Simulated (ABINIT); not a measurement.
# TaNbAg2O6 (P4/mmm): G0W0 on several meshes in ABINIT, part 2 of 2

How does the mesh move the gap of TaNbAg2O6 (P4/mmm)?

ABINIT 10.8.3; LDA and many-body steps on it, plane waves. Known limits of the many-body steps: not at the basis limit; d shell near the gap, gap tends to lie low; no spin-orbit coupling; coarse k mesh.

So far. Step 4 (2×2×1): The gap on the mesh goes from 1.35 eV to 2.32 eV, a correction of +0.97 eV. Step 5 (Empty states on the mesh, 4×4×2 mesh, 147 bands): On this mesh the gap is 1.353 eV.

### Step 7. 4×4×2

This step: G0W0 on LDA, plane waves, norm-conserving pseudopotentials.

File run.abi:

```
acell 3*1.0 Angstrom
rprim 
  4.008597000000 0.000000000000 0.000000000000
  0.000000000000 4.008597000000 0.000000000000
  0.000000000000 0.000000000000 8.022233000000
ntypat 4
znucl 73 41 47 8
natom 10
typat 1 2 3 3 4 4 4 4 4 4
xred 
  0.500000000000 0.500000000000 0.500000000000
  0.500000000000 0.500000000000 0.000000000000
  0.000000000000 0.000000000000 0.750000000000
  0.000000000000 0.000000000000 0.250000000000
  0.500000000000 0.000000000000 0.000000000000
  0.500000000000 0.000000000000 0.500000000000
  0.500000000000 0.500000000000 0.748523000000
  0.500000000000 0.500000000000 0.251477000000
  0.000000000000 0.500000000000 0.000000000000
  0.000000000000 0.500000000000 0.500000000000
pp_dirpath "pseudos"
pseudos "Ta.upf, Nb.upf, Ag.upf, O.upf"
ecut 39
ngkpt 4 4 2
nshiftk 1
shiftk 0 0 0
kptopt 1
chksymbreak 0
istwfk *1
occopt 1
irdwfk 1
optdriver 4
nband 135
gwcalctyp 0
ecutsigx 39
symsigma 1
nkptgw 2
kptgw 
  0.5000000000 0.0000000000 0.0000000000
  0.0000000000 0.0000000000 0.0000000000
bdgw 
  49 52
  49 52
ecuteps 4.2
irdscr 1
ppmodel 1
indata_prefix "in"
outdata_prefix "out"
tmpdata_prefix "tmp"
```

Launch:

```console
OMP_NUM_THREADS=1 mpirun -n 4 abinit run.abi > log
```

Numbers of over 12 decimals in the logs are rounded to 6 here.

The program printed:

```text
.Version 10.8.3 of ABINIT. v10.8.2 released Aug 2026.

 Symmetries : space group P4/m m m (#123); Bravais tP (primitive tetrag.)
[... echo of the input left out ...]
== DATASET  1 ==================================================================
-   mpi_nproc: 4, omp_nthreads: 1 (-1 if OMP is not activated)

--- !DatasetInfo
iteration_state: {dtset: 1, }
dimensions: {natom: 10, nkpt: 12, mband: 135, nsppol: 1, nspinor: 1, nspden: 1, mpw: 10176, }
cutoff_energies: {ecut:  39.0, pawecutdg:  -1.0, }
electrons: {nelect:   1.00000000E+02, charge:   0.00000000E+00, occopt:   1.00000000E+00, tsmear:   1.00000000E-02, }

 SIGMA: Calculation of the GW corrections

 Based on a program developped by R.W. Godby, V. Olevano, G. Onida, and L. Reining.
 Incorporated in ABINIT by V. Olevano, G.-M. Rignanese, and M. Torrent.
.Using double precision arithmetic ; gwpc =  8

[... cell and pseudopotentials left out ...]
--------------------------------------------------------------------------------

 ==== K-mesh for the wavefunctions ====
 Number of points in the irreducible wedge :    12
[... list of points left out ...]
 Together with 16 symmetry operations and time-reversal symmetry
 yields    32 points in the full Brillouin Zone.

 ==== Q-mesh for screening function ====
 Number of points in the irreducible wedge :    12
[... list of points left out ...]
 Together with 16 symmetry operations and time-reversal symmetry
 yields    32 points in the full Brillouin Zone.

 vcoul_init : cutoff-mode = AUXILIARY_FUNCTION
 q-points for optical limit:   1
     1)      0.000010    0.000020    0.000030
 setmesh: FFT mesh size selected  =    45x   45x   90
          total number of points  =       182250

 Number of electrons calculated from density =  100.0000; Expected =  100.0000
[...]
number of omega for Sigma on real axis              0
 max omega for Sigma on real axis  [eV]           0.00
 zcut for avoiding poles [eV]                     0.10

 EPSILON^-1 parameters (SCR file):
 dimension of the eps^-1 matrix on file            353
 dimension of the eps^-1 matrix used               353
 number of plane-waves for wavefunctions         10119
 number of bands                                   135
 number of q-points in IBZ                          12
 number of frequencies                               2
 number of real frequencies                          1
 number of imag frequencies                          1

 matrix elements of self-energy operator (all in [eV])

 Perturbative Calculation

--- !SelfEnergy_ee
iteration_state: {dtset: 1, }
kpoint     : [   0.500,    0.000,    0.000, ]
spin       : 1
KS_gap     :    1.566
QP_gap     :    2.998
Delta_QP_KS:    1.432
data: !SigmaeeData |
     Band     E0 <VxcDFT>   SigX SigC(E0)      Z dSigC/dE  Sig(E)    E-E0       E
       49   5.648 -22.883 -28.523   5.393   0.786  -0.273 -23.077  -0.195   5.454
       50   5.832 -21.262 -26.393   5.312   0.770  -0.299 -21.123   0.139   5.971
       51   7.398 -15.843 -10.065  -3.855   0.817  -0.224 -14.272   1.571   8.969
[...]
--- !SelfEnergy_ee
iteration_state: {dtset: 1, }
kpoint     : [   0.000,    0.000,    0.000, ]
spin       : 1
KS_gap     :    1.543
QP_gap     :    3.221
Delta_QP_KS:    1.678
data: !SigmaeeData |
     Band     E0 <VxcDFT>   SigX SigC(E0)      Z dSigC/dE  Sig(E)    E-E0       E
[...]
51   7.185 -16.457 -10.863  -3.774   0.813  -0.230 -14.977   1.480   8.666
       52   7.337 -12.228  -7.241  -3.551   0.835  -0.198 -11.028   1.199   8.536

== END DATASET(S) ==============================================================
================================================================================

 -outvars: echo values of variables after computation  --------
           etotal      0.0000000000E+00
            nband         135
             nkpt          12
          spgroup         123
 [... the other variables as echoed above ...]

 Calculation completed.
```

The job ended after 64 s (4 MPI ranks of Arm Neoverse N1, shared host; peak memory 2.9 GiB; 4.2 min of CPU time).

Numbers from this step:

```yaml
g0w0_gap_on_the_points_computed: 2.565 eV
starting_gap_on_the_mesh: 1.353 eV
k_of_the_valence_top: 0.5, 0, 0
k_of_the_conduction_bottom: 0, 0, 0
z_at_the_valence_top: 0.77
z_at_the_conduction_bottom: 0.835
least_direct_g0w0_gap_on_the_computed_points: 2.998 eV
```

Against G0W0 in ABINIT (2×2×1 mesh, 135 bands, screening to 114.3 eV, Godby-Needs plasmon pole), the gap moves by +0.247 eV.

### Step 8. Side by side

Times are wall times on 4 MPI ranks of Arm Neoverse N1, shared host, good to a factor of about two. A run's time includes the screening step that it read.

```tsv
run	mesh	bands	screening cutoff (eV)	DFT gap (eV)	gap on the mesh (eV)	direct (eV)	ε∞ used	time
2×2×1	2×2×1	135	114.3	1.353	2.318	2.816	14.72	2 min
4×4×2	4×4×2	135	114.3	1.353	2.565	2.998	8.03	14 min
```

### Step 9. What came out

```
2×2×1        : 2.318 eV
4×4×2        : 2.565 eV
known limits : not at the basis limit; d shell near the gap, gap tends to lie low; no spin-orbit coupling; coarse k mesh
```

In words: 4×4×2: +0.247 eV against 2×2×1. Bands and cutoff are finite, so the gap is not at the basis limit. The miss can reach some tenths of an eV and take either sign; the mesh is an error of its own. In the G0W0 runs levels were corrected at 2 k points alone, so a gap called «on the mesh» is the least over those, and an edge elsewhere would be missed. The 2×2×1 mesh is coarse for this cell, which bears on the long-range parts of exchange and screening. A d shell, filled or nearly so, lies near the gap. One-shot GW converges very slowly in bands there, not always from below, and on a semilocal start the gap tends to come out low; starts rich in exact exchange can overshoot instead. The many-body steps are scalar-relativistic: spin-orbit coupling is not in them.

[Paths, hosts, dates, memory and timing lines, banners, echoed tables and standing remarks are left out of the program output.]

[Logs are printed without paths, hosts, clocks, repeated set-up lines and the standing remarks that a program may print on its own settings, such as how far it seeks lower states.]

[Runs of the session that timed out or met a known fault of the program may be left out.]

[Hosts, paths, dates, database ids (printed as entryN), source tags and the programs' standing remarks are cut or masked in the printed files.]

[G0W0 gaps are taken among the corrected bands and points alone; a level outside them can change the order at an edge.]

[Where the unnamed code stands beside ABINIT at settings called matched, ABINIT's density can come from a denser mesh and the files from another edition; pairs whose starting gaps differed by over 0.03 eV were left out, so agreement reads better than it is.]
